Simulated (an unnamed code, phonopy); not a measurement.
## SiC (Moissanite 3C): free energy at 300 K against volume, fitted and tested on a withheld row

System: SiC (Moissanite 3C), 1 Si and 1 C in the cell, space group F-43m. From the study “SiC (Moissanite 3C, F-43m) at temperature and pressure”.

Method: DFT RPBE, scalar-relativistic, plane waves, PAW (unnamed code).

The table, with one value held back:

```tsv
volume (Å³/atom)	free energy at 300 K (meV/atom)
10.561	2.44
10.666	0.61
10.721	0.20
10.773	?
10.88	0.97
```

What free energy at 300 K should the row at volume = 10.773 Å³/atom hold? Fit a suitable law to the other rows.

**Law.** Energy against volume follows the Birch–Murnaghan form, which is a polynomial in the Eulerian strain: second order (which fixes B′ at 4), a parabola in t = (V/10.721)^(−2/3) − 1. In symbols, E = c0 + c1 t + c2 t², with free energy at 300 K in meV/atom.

**Fit.** Least squares on 4 rows gives c0 = 0.19641, c1 = 69.3294 and c2 = 15213.8.

```tsv
volume (Å³/atom)	t	computed	fit	computed − fit
10.561	0.010075	2.44	2.439	0.001
10.666	0.0034348	0.61	0.614	-0.004
10.721	0	0.20	0.196	0.004
10.88	-0.0097665	0.97	0.970	0.000
```

The slope vanishes at t = -0.002279, so the minimum lies at V = 10.721 × (1 + t)^(−3/2) = 10.76 Å³/atom. There B = V d²E/dV² = (4/9)(1 + t)² (d²E/dt²) / V = 200 GPa.

**Prediction.** At volume = 10.773 Å³/atom, t = -0.0032205, so the law predicts 0.131 meV/atom. The computed value is 0.13 meV/atom, within one unit of its last digit of the prediction. The row lies between fitted rows, so this is an interpolation.

Measured cost of this study's runs, whether or not they are used above (unnamed code, RPBE, SiC, 2 atoms), all on 4 threads of Intel Xeon Platinum 8488C (Sapphire Rapids), shared host:

| run | k-mesh | cutoff | q-mesh | runs | wall time |
| --- | --- | --- | --- | --- | --- |
| SCF | 8×8×8 | 420 eV | – | 1 | 1.5 s |
| cell relaxation | 10×10×10 | 420 eV | – | 1 | 2.9 s |
| cell relaxation | 12×12×12 | 420 eV | – | 2 | 1.1 to 2.2 s each |
| DFPT phonons and thermal expansion | 12×12×12 | 487.2 eV | 4×4×4 | 1 | 6 min |

[Logs are printed without paths, hosts, clocks, repeated set-up lines and the standing remarks that a program may print on its own settings, such as how far it seeks lower states.]

[Hosts, paths, dates, database ids (printed as entryN), source tags and the programs' standing remarks are cut or masked in the printed files.]

[A step with changed settings may run another functional than the one named; its input shows which.]
